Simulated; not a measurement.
**SiC (Moissanite 3C, F-43m) under uniaxial strain along [001]**

Wanted: the shifts of the zone-centre modes of SiC (Moissanite 3C, F-43m) with strain.

Calculated with an electronic-structure code; DFT LDA, scalar-relativistic, plane waves, PAW; PAW set soft_1.

**1. Set-up**

It takes space group F-43m (No. 216, cubic). Conventional cell: a = 4.358 Å, b = 4.358 Å, c = 4.358 Å, α = 90.00°, β = 90.00°, γ = 90.00°. Nearest to C lie 4 Si at 1.89 Å. Nearest to Si lie 4 C at 1.89 Å. Farther neighbours are not listed.

**2. Bringing the structure to rest**

The cell and atoms are relaxed, since residual forces and stress would shift the frequencies.

File input.yaml:

```yaml
crystal:
  lattice:
    - [0.0, 2.179, 2.179]
    - [2.179, 0.0, 2.179]
    - [2.179, 2.179, 0.0]
  atoms:
    - { symbol: C, position: [0.75, 0.75, 0.75] }
    - { symbol: Si, position: [0.0, 0.0, 0.0] }
kpoints:
  mp_grid: { grid: [10, 10, 10] }
hamiltonian:
  xc: lda
  pseudopotentials: { kind: paw, paw: { folder: soft_1 }, xc_functional: pbe }
scf:
  occupations: { method: gaussian, width: 0.02 }
output:
  forces: true
  stress: true
  eigenvalues: true
  write_density: true
  write_potential: true
  elf: true
  volumetric_format: npy
relax:
  adjacent_minimum: "off"
  f_tol: 0.005
  max_steps: 80
  cell: { stress_tol: 0.05 }
```

The run is started by

```
> dft run input.yaml --threads 4 --pin off --max-ram 10240MiB --backend cpu --events-out ev --progress --plain --runs-dir out
```

Numbers of over 12 decimals in the logs are rounded to 6 here.

Log:

```text
Engine: dft, aarch64-unknown-linux-gnu
Pseudopotentials: kind: paw
Pseudopotential: C, paw, valence charge 4, recommended cutoff 420 eV (normal), soft_1/C.paw
Pseudopotential: Si, paw, valence charge 4, recommended cutoff 420 eV (normal), soft_1/Si.paw
Functional definition: SPW92
  exchange = slater_x
  correlation = pw_c
Crystal: 2 atoms, lattice volume = 20.692 Å³
Basis set: ecut = 420 eV, 411 PW (Γ)
Bands: 8, of which v1, the nominal top of the filled ones, is band 4 counted from 1 (3 counted from 0)
Symmetry: 24 space group operations
Space group: F-43m (ITA 216), of the structure as read, at distance tolerance 2.7e-5 Å
k-points: 47 of 1000 (time reversal used)
Non-local potential: C, projectors of the file, l = 0: 2, l = 1: 2, l = 2: 1
Non-local potential: Si, projectors of the file, l = 0: 2, l = 1: 2, l = 2: 1
PAW form: soft (Blöchl's): semilocal exchange-correlation on the pseudo side does not see the compensation charge
PAW frozen core: C, regenerated for the run's functional, and the local potential with it (the file was generated under x = pbe(κ = 0.804, μ = 0.219515), c = pbe(β = 0.066725))
PAW frozen core: Si, regenerated for the run's functional, and the local potential with it (the file was generated under x = pbe(κ = 0.804, μ = 0.219515), c = pbe(β = 0.066725))
PAW one-centre angular grid: C, 110 points (default); XC on 64 Gauss nodes
PAW one-centre angular grid: Si, 110 points (default); XC on 64 Gauss nodes
Initial density: superposition of atomic densities (chi_scale 0.1, normalization cell, long waves kept (reshape's long-wave potential 0.00 eV rms))
Initial wavefunctions: pseudopotential atomic-orbital guess
Functional: x = slater, c = lda
SCF iter   1: F=—  HF=-853.735336 eV  |F-HF|=—  |Δ(HF+E_count)|=         —  Δρ=1.37e-1  dr2=4.76e0  ethr=3.10e-3  ⟨swp⟩=6.1  Hψ=3207  notcnv=0
preconditioner: auto → none  [insulator: Δε(μ)=3.327 eV  Ē_g=14.658 eV  σ=0.020 eV  W_gap=1.00  n_scr=0 (ndim 8)  ℏωp=23.1 eV  f_vac=0.000  D(μ)=0.00/eV (n_scr^D=0)  ε∞_Penn≈3.5]
SCF iter   2: F=—  HF=-852.310339 eV  |F-HF|=—  |Δ(HF+E_count)|=    1.42e0  Δρ=5.07e-2  dr2=3.54e-1  ethr=3.10e-3  ⟨swp⟩=3.1  Hψ=1305  notcnv=0
SCF iter   3: F=—  HF=-852.207830 eV  |F-HF|=—  |Δ(HF+E_count)|=   1.03e-1  Δρ=1.88e-2  dr2=3.86e-2  ethr=3.10e-3  ⟨swp⟩=2.3  Hψ=795  notcnv=0
SCF iter   4: F=—  HF=-852.199179 eV  |F-HF|=—  |Δ(HF+E_count)|=   8.65e-3  Δρ=1.34e-3  dr2=1.92e-4  ethr=4.82e-4  ⟨swp⟩=2.0  Hψ=561  notcnv=0
SCF iter   5: F=—  HF=-852.199252 eV  |F-HF|=—  |Δ(HF+E_count)|=   7.22e-5  Δρ=1.68e-4  dr2=1.88e-6  ethr=2.41e-6  ⟨swp⟩=2.4  Hψ=557  notcnv=0
SCF iter   6: F=—  HF=-852.199252 eV  |F-HF|=—  |Δ(HF+E_count)|=   2.36e-7  Δρ=3.53e-5  dr2=1.14e-7  ethr=1.25e-9  ⟨swp⟩=10.3  Hψ=2786  notcnv=0
SCF iter   7: F=-852.199252 eV  HF=-852.199252 eV  |F-HF|=4.22e-10  |Δ(HF+E_count)|=   2.86e-8  Δρ=5.35e-6  dr2=2.24e-9  ethr=1.25e-9  ⟨swp⟩=7.0  Hψ=1639  notcnv=0
SCF 1 converged in 7 iterations: F = -852.199252 eV  dr2 = 2.24e-9
  greatest PAW one-centre occupation: 0.639 electrons in one spin orbital (limit 2), on the C atom at site 0 (counted from 0), in its partial waves of l = 0
relax step   1: F+E_penalty+E_count = -852.19925176 eV  Δ(F+E_penalty+E_count) = +0.000e0 eV  max|allowed force component| = 3.701e-16 eV/Å  Δτ_max = 0.0000 Å  P = -4.419 GPa  Ω = 20.692 Å³  (7 SCF iters, dr2 threshold 1.00e-7 eV, accepted)
Crystal: 2 atoms, lattice volume = 20.475 Å³
Initial density: handed on by an earlier stage of this run
Initial wavefunctions: those handed on with the density
iter 1 solved again at ethr=2.35e-5 eV; its pass at ethr=3.10e-3 eV (dr2=1.88e-3 eV) is discarded
SCF iter   1: F=—  HF=-852.204584 eV  |F-HF|=—  |Δ(HF+E_count)|=         —  Δρ=2.69e-3  dr2=1.83e-3  ethr=2.35e-5  ⟨swp⟩=1.2  Hψ=3318  notcnv=0
preconditioner: auto → none  [insulator: Δε(μ)=1.345 eV  Ē_g=14.023 eV  σ=0.020 eV  W_gap=1.00  n_scr=0 (ndim 8)  ℏωp=23.2 eV  f_vac=0.000  D(μ)=0.00/eV (n_scr^D=0)  ε∞_Penn≈3.7]
SCF iter   2: F=—  HF=-852.204006 eV  |F-HF|=—  |Δ(HF+E_count)|=   5.78e-4  Δρ=7.58e-4  dr2=1.01e-4  ethr=2.29e-5  ⟨swp⟩=2.5  Hψ=729  notcnv=0
SCF iter   3: F=—  HF=-852.203972 eV  |F-HF|=—  |Δ(HF+E_count)|=   3.47e-5  Δρ=2.02e-4  dr2=7.12e-6  ethr=1.26e-6  ⟨swp⟩=2.6  Hψ=549  notcnv=0
SCF iter   4: F=-852.203968 eV  HF=-852.203968 eV  |F-HF|=2.13e-8  |Δ(HF+E_count)|=   3.32e-6  Δρ=2.20e-5  dr2=6.05e-8  ethr=2.50e-9  ⟨swp⟩=6.6  Hψ=2238  notcnv=0
SCF 2 converged in 4 iterations: F = -852.203968 eV  dr2 = 6.05e-8
  greatest PAW one-centre occupation: 0.641 electrons in one spin orbital (limit 2), on the C atom at site 0 (counted from 0), in its partial waves of l = 0
relax step   2: F+E_penalty+E_count = -852.20396844 eV  Δ(F+E_penalty+E_count) = -4.717e-3 eV  max|allowed force component| = 7.401e-17 eV/Å  Δτ_max = 0.0000 Å  P = -2.105 GPa  Ω = 20.475 Å³  energy of the carried Pulay correction = +2.774e-4 eV  (4 SCF iters, dr2 threshold 2.00e-7 eV, accepted)
Crystal: 2 atoms, lattice volume = 20.281 Å³
iter 1 solved again at ethr=1.93e-5 eV; its pass at ethr=3.10e-3 eV (dr2=1.55e-3 eV) is discarded
SCF iter   1: F=—  HF=-852.205971 eV  |F-HF|=—  |Δ(HF+E_count)|=         —  Δρ=2.45e-3  dr2=1.51e-3  ethr=1.93e-5  ⟨swp⟩=1.2  Hψ=3285  notcnv=0
preconditioner: auto → none  [insulator: Δε(μ)=1.334 eV  Ē_g=14.110 eV  σ=0.020 eV  W_gap=1.00  n_scr=0 (ndim 8)  ℏωp=23.3 eV  f_vac=0.000  D(μ)=0.00/eV (n_scr^D=0)  ε∞_Penn≈3.7]
SCF iter   2: F=—  HF=-852.205493 eV  |F-HF|=—  |Δ(HF+E_count)|=   4.78e-4  Δρ=6.83e-4  dr2=7.97e-5  ethr=1.88e-5  ⟨swp⟩=2.5  Hψ=729  notcnv=0
SCF iter   3: F=—  HF=-852.205466 eV  |F-HF|=—  |Δ(HF+E_count)|=   2.72e-5  Δρ=1.87e-4  dr2=5.90e-6  ethr=9.96e-7  ⟨swp⟩=2.6  Hψ=548  notcnv=0
SCF iter   4: F=-852.205463 eV  HF=-852.205463 eV  |F-HF|=1.87e-8  |Δ(HF+E_count)|=   2.76e-6  Δρ=2.06e-5  dr2=5.33e-8  ethr=2.50e-9  ⟨swp⟩=6.4  Hψ=2138  notcnv=0
SCF 3 converged in 4 iterations: F = -852.205463 eV  dr2 = 5.33e-8
  greatest PAW one-centre occupation: 0.642 electrons in one spin orbital (limit 2), on the C atom at site 0 (counted from 0), in its partial waves of l = 0
relax step   3: F+E_penalty+E_count = -852.20546310 eV  Δ(F+E_penalty+E_count) = -1.495e-3 eV  max|allowed force component| = 1.203e-16 eV/Å  Δτ_max = 0.0000 Å  P = +0.062 GPa  Ω = 20.281 Å³  energy of the carried Pulay correction = +5.272e-4 eV  (4 SCF iters, dr2 threshold 2.00e-7 eV, accepted)
[...]
relax step   4: F+E_penalty+E_count = -852.20545710 eV  Δ(F+E_penalty+E_count) = +5.994e-6 eV  max|allowed force component| = 9.946e-17 eV/Å  Δτ_max = 0.0000 Å  P = +0.000 GPa  Ω = 20.286 Å³  energy of the carried Pulay correction = +5.201e-4 eV  (3 SCF iters, dr2 threshold 9.49e-9 eV, accepted)
Initial wavefunctions: pseudopotential atomic-orbital guess (no wavefunctions were taken with the density)
iter 1 solved again at ethr=1.23e-7 eV; its pass at ethr=3.10e-3 eV (dr2=9.87e-6 eV) is discarded
SCF iter   1: F=—  HF=-852.204955 eV  |F-HF|=—  |Δ(HF+E_count)|=         —  Δρ=6.28e-5  dr2=1.06e-7  ethr=1.23e-7  ⟨swp⟩=3.1  Hψ=4431  notcnv=0
preconditioner: auto → none  [insulator: Δε(μ)=1.301 eV  Ē_g=14.096 eV  σ=0.020 eV  W_gap=1.00  n_scr=0 (ndim 8)  ℏωp=23.3 eV  f_vac=0.000  D(μ)=0.00/eV (n_scr^D=0)  ε∞_Penn≈3.7]
SCF iter   2: F=—  HF=-852.204955 eV  |F-HF|=—  |Δ(HF+E_count)|=   2.25e-7  Δρ=3.11e-5  dr2=2.49e-8  ethr=1.32e-9  ⟨swp⟩=2.3  Hψ=558  notcnv=0
SCF iter   3: F=—  HF=-852.204955 eV  |F-HF|=—  |Δ(HF+E_count)|=   2.85e-8  Δρ=7.70e-6  dr2=5.09e-9  ethr=3.11e-10  ⟨swp⟩=2.0  Hψ=537  notcnv=0
SCF iter   4: F=-852.204955 eV  HF=-852.204955 eV  |F-HF|=9.09e-13  |Δ(HF+E_count)|=  1.97e-10  Δρ=5.50e-7  dr2=1.79e-11  ethr=1.00e-12  ⟨swp⟩=4.9  Hψ=1814  notcnv=0
SCF 5 converged in 4 iterations: F = -852.204955 eV  dr2 = 1.79e-11
relax step   5: F+E_penalty+E_count = -852.20495544 eV  Δ(F+E_penalty+E_count) = +5.017e-4 eV  max|allowed force component| = 7.170e-17 eV/Å  Δτ_max = 0.0000 Å  P = -0.041 GPa  Ω = 20.286 Å³  stress off target by 4.06e-2 GPa  SCF on the basis re-selected at this cell (its energy is not comparable with the rows above)  (4 SCF iters)
basis re-selected at this cell: Δ(F+E_penalty+E_count) = +5.017e-4 eV, ΔP = -0.041 GPa vs the last step (what re-selecting the basis moved, of the pressure what is left beyond the Pulay correction that the steps carried, after the strain that the cell walked since its last selection, with what the two solves' SCF thresholds leave and, on support functions, any second-order correction that the steps lacked; it is no m [...]
SCF converged after 4 iterations
Free energy (F): -852.204955 eV
Harris-Foulkes:  -852.204955 eV  (|F-HF|=9.09e-13)
Internal energy: -852.204955 eV  (E = F + TS)
E sigma→0 (E₀):  -852.204955 eV
Fermi energy:    10.146731 eV
--- Per-component energies (eV) ---
  E_band       = 28.623212
  E_kinetic    = 134.314714
  E_local      = -95.856424  (includes V_loc(G=0)·N_el)
  E_nonlocal   = 47.391120
  E_hartree    = 31.336274
  E_xc         = -105.209988
  E_vxc        = -109.124426  (∫ρ·V_xc dr)
  E_paw        = -577.657827  (= ΣΔE_a)
  E_vpaw       = -10.774355  (= ΣTr[D̂ρ^β])
  E_aug_tail   = 0.000048  (compensation charges beyond the density's cutoff)
  E_ewald      = -286.670034
  E_core_change = 0.147163  (= ΣΔE_core)
  E_smearing   = -0.000000  (= −TS)
  E_closure    = 0.000000  (closes the sum)
  Σ components = -852.204955   (vs F -852.204955, Δ=0.00e0)
--- Forces (eV/Å), atoms counted from 1 ---
  atom   1  C      0.00000000    -0.00000000    -0.00000000
  atom   2  Si    -0.00000000    -0.00000000     0.00000000
  max |Σ_I F_I| component: 1.25e-16 eV/Å
--- Stress (GPa, compression-positive) ---
       -0.040648       0.000000       0.000000
       -0.000000      -0.040648       0.000000
        0.000000       0.000000      -0.040648
  P = ⅓ Tr σ = -0.0406 GPa (-0.406 kbar)
--- Band table (eV; the first three rows and the last of 47) ---
  k-point 0: bands = ["-5.9834", "9.4964", "9.4964", "9.4964", "15.9893", "16.8289", "16.8289", "16.8289"]
  k-point 1: bands = ["-5.7843", "8.4950", "9.3614", "9.3614", "16.1727", "17.0735", "17.0735", "17.1538"]
  k-point 2: bands = ["-5.1953", "6.3654", "9.0513", "9.0513", "15.8219", "17.4293", "17.4293", "18.3660"]
  k-point 46: bands = ["-0.5599", "2.3083", "4.5896", "4.8244", "14.1450", "17.5559", "19.5945", "20.7197"]
--- Relaxed structure (4 steps of the walk, 4 accepted, 1 SCFs on fresh bases) ---
  F+E_penalty+E_count = -852.20495544 eV   max|allowed force component| = 7.170e-17 eV/Å   (the final SCF, on the basis selected at the relaxed cell)
  cell:  # Å, volume = 20.2862 Å³
    - [0, 2.164662, 2.164662]
    - [2.164662, 0, 2.164662]
    - [2.164662, 2.164662, 0]
  atoms:
    - { symbol: C, position: [0.75, 0.75, 0.75] }
    - { symbol: Si, position: [0, 0, 0] }
```

Wall time 1.7 s (4 threads of Arm Neoverse V2, shared host); peak memory 0.27 GiB.

Relaxation path:

| step | energy less that of the first step (eV) | largest force component (eV/Å) | pressure (GPa) | volume (Å³) |
| --- | --- | --- | --- | --- |
| 1 | 0.0000 | 0.0000 | -4.42 | 20.69 |
| 2 | -0.0047 | 0.0000 | -2.11 | 20.47 |
| 3 | -0.0062 | 0.0000 | 0.06 | 20.28 |
| 4 | -0.0062 | 0.0000 | 0.00 | 20.29 |
| 5* | -0.0057 | 0.0000 | -0.04 | 20.29 |

Relaxation steps marked * repeat the geometry before them on a plane-wave basis chosen anew for their cell, so energy and pressure can jump there.

Forces are held to the 24 operations that the run works with; a distortion that breaks them can't arise in this run.

| conventional cell, symmetrised | before | after | change |
| --- | --- | --- | --- |
| a (Å) | 4.358 | 4.329 | -0.7 % |
| b (Å) | 4.358 | 4.329 | -0.7 % |
| c (Å) | 4.358 | 4.329 | -0.7 % |
| volume (Å³/atom) | 10.35 | 10.14 | -2.0 % |

Final coordinates:

```xyz
2
Lattice="0.0000 2.1647 2.1647 2.1647 0.0000 2.1647 2.1647 2.1647 0.0000" Properties=species:S:1:pos:R:3 pbc="T T T"
C     3.2470    3.2470    3.2470
Si    0.0000    0.0000    0.0000
```

This step gave:

- pressure: -0.04065 GPa
- gap on the k-mesh: 1.301 eV
- volume per atom: 10.14 Å³

Valence density in the ac plane of a cell with a along [110], b along [-110] and c along [001] of the cube at fractional y = 0.500, with atoms of C and Si within 0.2 Å of it. It is the smooth field of the valence electrons, not physical close to the nuclei.

Values in e/Å³, 7 rows by 16 columns, each cell a mean:
```
1.0 0.6 0.3 0.1 0.1 0.2 0.4 0.9 1.0 0.6 0.3 0.1 0.1 0.2 0.4 0.9
1.7 1.4 0.6 0.3 0.3 0.5 1.0 1.6 1.7 1.4 0.6 0.3 0.3 0.5 1.0 1.6
1.3 1.1 0.8 0.4 0.3 0.6 1.0 1.3 1.3 1.1 0.8 0.4 0.3 0.6 1.0 1.3
0.3 0.4 0.4 0.2 0.2 0.3 0.4 0.4 0.3 0.4 0.4 0.2 0.2 0.3 0.4 0.4
0.1 0.1 0.2 0.3 0.3 0.3 0.2 0.1 0.1 0.1 0.2 0.3 0.3 0.3 0.2 0.1
0.1 0.1 0.1 0.2 0.2 0.1 0.1 0.1 0.1 0.1 0.1 0.2 0.2 0.1 0.1 0.1
0.2 0.2 0.1 0.1 0.1 0.1 0.1 0.2 0.2 0.2 0.1 0.1 0.1 0.1 0.1 0.2
```
Columns run along a (6.1 Å), rows up along c (4.3 Å), edges of the conventional cell, whose origin can differ from the input's. Atoms in or near the plane, at fractional coordinates: C at (0.50, 0.75), C at (0.00, 0.75), Si at (0.75, 0.50), Si at (0.25, 0.50).

ELF in the ac plane of a cell with a along [110], b along [-110] and c along [001] of the cube at fractional y = 0.500, with atoms of C and Si within 0.2 Å of it. It is the smooth field of the valence electrons, not physical close to the nuclei.

Values, 7 rows by 16 columns, each cell a mean:
```
0.70 0.63 0.39 0.12 0.07 0.26 0.55 0.69 0.70 0.63 0.39 0.12 0.07 0.26 0.55 0.69
0.21 0.63 0.73 0.46 0.35 0.65 0.74 0.37 0.21 0.63 0.73 0.46 0.35 0.65 0.74 0.37
0.64 0.85 0.87 0.53 0.38 0.77 0.89 0.73 0.64 0.85 0.87 0.53 0.38 0.77 0.89 0.73
0.54 0.60 0.45 0.28 0.30 0.34 0.58 0.57 0.54 0.60 0.45 0.28 0.30 0.34 0.58 0.57
0.10 0.18 0.27 0.34 0.35 0.30 0.22 0.13 0.10 0.18 0.27 0.34 0.35 0.30 0.22 0.13
0.07 0.08 0.14 0.20 0.22 0.17 0.10 0.07 0.07 0.08 0.14 0.20 0.22 0.17 0.10 0.07
0.39 0.25 0.09 0.04 0.04 0.06 0.17 0.34 0.39 0.25 0.09 0.04 0.04 0.06 0.17 0.34
```
Columns run along a (6.1 Å), rows up along c (4.3 Å), edges of the conventional cell, whose origin can differ from the input's. Atoms in or near the plane, at fractional coordinates: C at (0.50, 0.75), C at (0.00, 0.75), Si at (0.75, 0.50), Si at (0.25, 0.50).

Electrostatic potential energy in the ac plane of a cell with a along [110], b along [-110] and c along [001] of the cube at fractional y = 0.500, with atoms of C and Si within 0.2 Å of it. With pseudopotentials it is smooth inside the atoms' cores, unlike the true potential.

Ten even steps from '0' (-43 eV) to '9' (13 eV), each cell a mean:
```
89999999889999998
26999996248999984
02899982006999950
04766773016766761
57633367567433476
98448448986376379
98535358997354379
99743479998533689
99987899999888899
99999999999999999
99999999999999999
99999999999999999
```
Columns run along a (6.1 Å; values clipped at the 3rd and 97th percentile), rows up along c (4.3 Å), edges of the conventional cell, whose origin can differ from the input's. Atoms in or near the plane, at fractional coordinates: C at (0.50, 0.75), C at (0.00, 0.75), Si at (0.75, 0.50), Si at (0.25, 0.50).

In this step the volume went from 10.35 to 10.14 Å³/atom.

**3. Tight relaxation**

Phonons need small forces and stress, so the relaxation is finished with tight tolerances on 12×12×12 k points.

File input.yaml:

```yaml
crystal:
  lattice:
    - [0.0, 2.1646624425, 2.1646624425]
    - [2.1646624425, 0.0, 2.1646624425]
    - [2.1646624425, 2.1646624425, 0.0]
  atoms:
    - { symbol: C, position: [0.75, 0.75, 0.75] }
    - { symbol: Si, position: [0.0, 0.0, 0.0] }
kpoints:
  mp_grid: { grid: [12, 12, 12] }
hamiltonian:
  xc: lda
  pseudopotentials: { kind: paw, paw: { folder: soft_1 }, xc_functional: pbe }
scf:
  occupations: { method: fixed }
output:
  forces: true
  stress: true
  eigenvalues: true
relax:
  adjacent_minimum: "off"
  f_tol: 0.001
  max_steps: 60
  cell: { stress_tol: 0.01 }
```

Log:

```text
[...]
Crystal: 2 atoms, lattice volume = 20.286 Å³
Basis set: ecut = 420 eV, 411 PW (Γ)
Bands: 8, of which v1, the nominal top of the filled ones, is band 4 counted from 1 (3 counted from 0)
Symmetry: 24 space group operations
[...]
k-points: 72 of 1728 (time reversal used)
[...]
0.000000       0.000000      -0.000044
  P = ⅓ Tr σ = -0.0000 GPa (-0.000 kbar)
--- Band table (eV; the first three rows and the last of 72) ---
[...]
--- Relaxed structure (3 steps of the walk, 3 accepted, 1 SCFs on fresh bases) ---
[...]
cell:  # Å, volume = 20.2826 Å³
    - [0, 2.164534, 2.164534]
    - [2.164534, 0, 2.164534]
    - [2.164534, 2.164534, 0]
  atoms:
    - { symbol: C, position: [0.75, 0.75, 0.75] }
    - { symbol: Si, position: [0, 0, 0] }
[key lines of the parts left out:]
SCF converged after 4 iterations
Free energy (F): -852.205128 eV
Fermi energy:    9.498478 eV
```

Elapsed: 1.7 s, on 4 threads; peak memory 0.27 GiB.

Little changed from the start: no atom moved by 0.005 Å and no cell edge by 0.1 %.

This step gave:

* pressure: -4.44e-5 GPa

The forces vanish by symmetry and the pressure is 0.000 GPa, within the tolerances set. The cell now holds 10.14 Å³/atom.

(Part 1 of 3 ends here.)

[Logs are printed without paths, hosts, clocks, repeated set-up lines and the standing remarks that a program may print on its own settings, such as how far it seeks lower states.]

[Hosts, paths, dates, database ids (printed as entryN), source tags and the programs' standing remarks are cut or masked in the printed files.]
